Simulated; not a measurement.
# NiH2S2 (model structure): what the settings do to the optical spectrum

How far do the settings move the optical read-outs of NiH2S2 (model structure)? The cell was made here by substitution or stacking, whether or not such a phase is known.

Calculated with an electronic-structure code; DFT, PBE+U, plane-wave PAW, default files, scalar-relativistic, independent-particle optical response without local fields.

Report form: the programs' logs are mostly left out.

## (1) Set-up

The cell holds 5 atoms: 1 Ni, 2 S and 2 H. Cell: a = 3.842 Å, b = 3.838 Å, c = 33.516 Å, α = 90.0°, β = 90.0°, γ = 60.0°. All O replaced by S in a single layer of NiH2O2. Vacuum lies along c. The height across the vacuum is the one that the program set for its solve, not the one typed.

## (2) Relaxation

Spectra hang on bond lengths, so the cell is first brought to its minimum.

This step: DFT, PBE+U, plane-wave PAW, default files, scalar-relativistic, relaxation.

The input, input.yaml:

```yaml
crystal:
  lattice:
    - [3.84171174, 0.0, 0.0]
    - [1.91683525, 3.32524001, 0.0]
    - [0.0, 0.0, 19.97958567]
  atoms:
    - { symbol: Ni, position: [0.66766804, 0.66640005, 0.49999376], spin: 1.0 }
    - { symbol: S, position: [0.0, 0.0, 0.43752231] }
    - { symbol: S, position: [0.33386104, 0.33463996, 0.56244883] }
    - { symbol: H, position: [0.00499622, 0.99027382, 0.37842345] }
    - { symbol: H, position: [0.33617857, 0.33759245, 0.62157655] }
  periodic: [true, true, false]
magnetization:
  spin_polarized: true
kpoints:
  mp_grid: { grid: [8, 8, 1] }
scf:
  occupations: { method: fermi_dirac, width: 0.05 }
hamiltonian:
  xc: pbe
  pseudopotentials: { kind: paw }
  hubbard: [{ species: Ni, l: d, u_eff: 6.2 }]
output:
  forces: true
  stress: true
relax:
  f_tol: 0.02
  max_steps: 50
  cell: {}
```

Command:

```console
$ dft run input.yaml --threads 4 --pin off --max-ram 8192MiB --backend cpu --events-out ev --progress --plain --runs-dir out
```

It took 2 min on 4 threads of Intel Xeon Platinum 8488C (Sapphire Rapids), shared host; peak memory 1.3 GiB.

With the open boundary the program solves in a cell lengthened to 33.5 Å along the normal; volumes below are of that cell.

The steps of the relaxation:

| step | energy less that of the first step (eV) | largest force component (eV/Å) | volume (Å³) |
| --- | --- | --- | --- |
| 1 | 0.0000 | 7.3372 | 428.16 |
| 2 | -0.8098 | 2.6251 | 431.93 |
| 3 | -1.0308 | 0.7236 | 421.51 |
| 4 | -1.0526 | 0.3514 | 419.57 |
| 5 | -1.0615 | 0.0063 | 416.52 |
| 6 | -1.0618 | 0.0031 | 415.62 |
| 7* | -1.0607 | 0.0036 | 415.62 |
| 7* | -1.0607 | 0.0036 | 415.62 |

Relaxation steps marked * repeat the geometry before them on a plane-wave basis chosen anew for their cell, so energy and pressure can jump there.

```
cell as run  before  after  change
      a (Å)   3.842  3.784  -1.5 %
      b (Å)   3.838  3.784  -1.4 %
      γ (°)   60.04  60.00  -0.1 %
```

The atoms that moved most (Å, along periodic axes as changes of fractional coordinates times the final cell, across vacuum about the mean position):

```csv
atom,dx,dy,dz,length
H4,0.005,0.032,-0.090,0.095
H5,-0.014,-0.019,0.089,0.092
S2,0.006,-0.003,0.083,0.083
S3,0.001,-0.008,-0.083,0.083
```

Final coordinates:

```xyz
5
Lattice="3.7844 0.0023 0.0000 1.8902 3.2779 0.0000 0.0000 0.0000 33.5162" Properties=species:S:1:pos:R:3
Ni    3.7887    2.1836    9.9896
S     0.0056   -0.0029    8.8248
S     1.8971    1.0901   11.1545
H     1.8956    3.2776    7.4711
H     1.8964    1.0887   12.5082
```

The relaxation ends with a largest force component of 0.0036 eV/Å.

## (3) Spectrum

With the density converged, the vertical transitions are summed over the zone.

This step: DFT, PBE+U, plane-wave PAW, default files, scalar-relativistic, independent-particle optical response without local fields.

The input, input.yaml:

```yaml
crystal:
  lattice:
    - [3.7843731441, 0.0022877578, 0.0]
    - [1.8902061573, 3.277901686, 0.0]
    - [0.0, 0.0, 33.5161963848]
  atoms:
    - { symbol: Ni, position: [0.6686528248, 0.6656775487, 0.2980543454], spin: 1.0 }
    - { symbol: S, position: [0.0019221809, -0.0008904431, 0.2632983336] }
    - { symbol: S, position: [0.3353101474, 0.3323126031, 0.3328106892] }
    - { symbol: H, position: [0.0014791383, 0.999907541, 0.2229093198] }
    - { symbol: H, position: [0.3353395785, 0.3318990303, 0.3731997259] }
  periodic: [true, true, false]
magnetization:
  spin_polarized: true
kpoints:
  mp_grid: { grid: [8, 8, 1] }
scf:
  occupations: { method: gaussian, width: 0.02 }
hamiltonian:
  xc: pbe
  pseudopotentials: { kind: paw }
  hubbard: [{ species: Ni, l: d, u_eff: 6.2 }]
output:
  optics:
    e_range: [0, 12]
    de: 0.05
    sigma: 0.1
    nscf_kmesh: { grid: [12, 12, 1] }
    bands: { spectra_wanted_up_to: 12 }
```

Run time: 4.3 min. Hardware: 4 threads; peak memory 3.9 GiB.

Numbers from this step:

```
magnetization                                         : 2 μB
absolute magnetization                                : 2.063 μB
site moments                                          : 1.599, 0.03504, 0.03504, 0.003680, 0.003680 μB
static polarisability along x                         : 2.068 Å
onset (0.5 % absorbance, or the direct gap if higher) : 2.728 eV
strongest absorbance peak                             : 6.908 eV
peak absorbance                                       : 17.19 %
least direct gap on the mesh                          : 2.728 eV
bands summed                                          : 69
spectra valid up to                                   : 16.30 eV
program's estimate of the k-sum error in Im epsilon   : 0.1 %
electrons in the f-sum                                : 15.19
```

The absorbance of the free sheet, E ∥ x or y has structure finer than the step of the table below, so its rows give means over 0.5 eV, whole bins alone (the curve runs from 0 to 12 eV). Peaks (eV: height): 4.45: 8.42, 6.90: 17.2, 8.45: 12.0.

The absorbance of the free sheet, E ∥ x or y by photon energy; means over each step:

photon energy (eV), absorbance of the free sheet, E ∥ x or y (%) and a bar:
```
      2.0        0.0 
      2.5        0.3 #
      3.0        2.8 ######
      3.5        3.5 #######
      4.0        6.2 #############
      4.5        6.3 #############
      5.0        2.5 #####
      5.5        1.9 ####
      6.0        5.9 ############
      6.5       12.5 ##########################
      7.0       14.6 ##############################
      7.5       10.4 #####################
      8.0       10.2 #####################
      8.5       11.4 #######################
      9.0       10.8 ######################
      9.5       10.4 #####################
     10.0       10.2 #####################
     10.5        9.9 ####################
     11.0        8.7 ##################
     11.5        8.1 #################
```

## (4) Settings drawn wide

Against step 3, at the same geometry, the cutoff changes.

A run with unusual but legal settings.

input.yaml, as its differences from that of step 3:

```diff
@@ -29 +29,3 @@
     bands: { spectra_wanted_up_to: 12 }
+basis:
+  ecutwfc: "25.7 Ry"
```

It took 3.2 min on 4 threads; peak memory 3.4 GiB; 11 min of CPU time.

The run finished with changed settings (basis.ecutwfc = "25.7 Ry"); it serves as a test.

The static polarisability stays at 2.07 Å, the least direct gap goes from 2.73 to 2.72 eV, the onset goes from 2.73 to 2.72 eV and the strongest peak stays at 6.91 eV, in 74 % of the base run's time.

The absorbance of the free sheet has structure finer than the step of the table below, so its rows give means over 0.5 eV, whole bins alone (the curve runs from 0 to 12 eV). Peaks (eV: height): sound run 4.45: 8.42, 6.90: 17.2, 8.45: 12.0; this run 4.40: 8.37, 6.90: 17.1, 8.45: 12.0.

The runs together. The absorbance of the free sheet by photon energy; means over each step:

```
photon energy (eV)  sound run (%)  this run (%)
               2.0              0             0
               2.5          0.322         0.356
               3.0           2.79          2.80
               3.5           3.50          3.52
               4.0           6.17          6.18
               4.5           6.30          6.25
               5.0           2.55          2.53
               5.5           1.89          1.88
               6.0           5.90          5.85
               6.5           12.5          12.5
               7.0           14.6          14.6
               7.5           10.4          10.4
               8.0           10.2          10.3
               8.5           11.4          11.4
               9.0           10.8          10.8
               9.5           10.4          10.4
              10.0           10.2          10.2
              10.5           9.87          9.87
              11.0           8.69          8.70
              11.5           8.08          8.07
```

## (5) What came out

* static polarisability along x: 2.07 Å
* onset (0.5 % absorbance, or the direct gap if higher): 2.73 eV
* strongest absorbance peak: 6.91 eV
* peak absorbance: 17.2 %

**Reading.** Lines 0.1 eV wide carry a tail of absorption under the direct gap, past the threshold already at 2.64 eV. Excitons and phonon-assisted transitions are missing, and so are local fields. In the base run ε includes the program's bounded estimate of what the bands above those summed add. The magnetic state comes from one start and need not be the lowest. In the base run the cell is 33.5 Å high, and the in-plane polarisability is (ε − 1) times that height over 4π; a run in another cell uses its own height.

[Logs are printed without paths, hosts, clocks, repeated set-up lines and the standing remarks that a program may print on its own settings, such as how far it seeks lower states.]

[Hosts, paths, dates, database ids (printed as entryN), source tags and the programs' standing remarks are cut or masked in the printed files.]
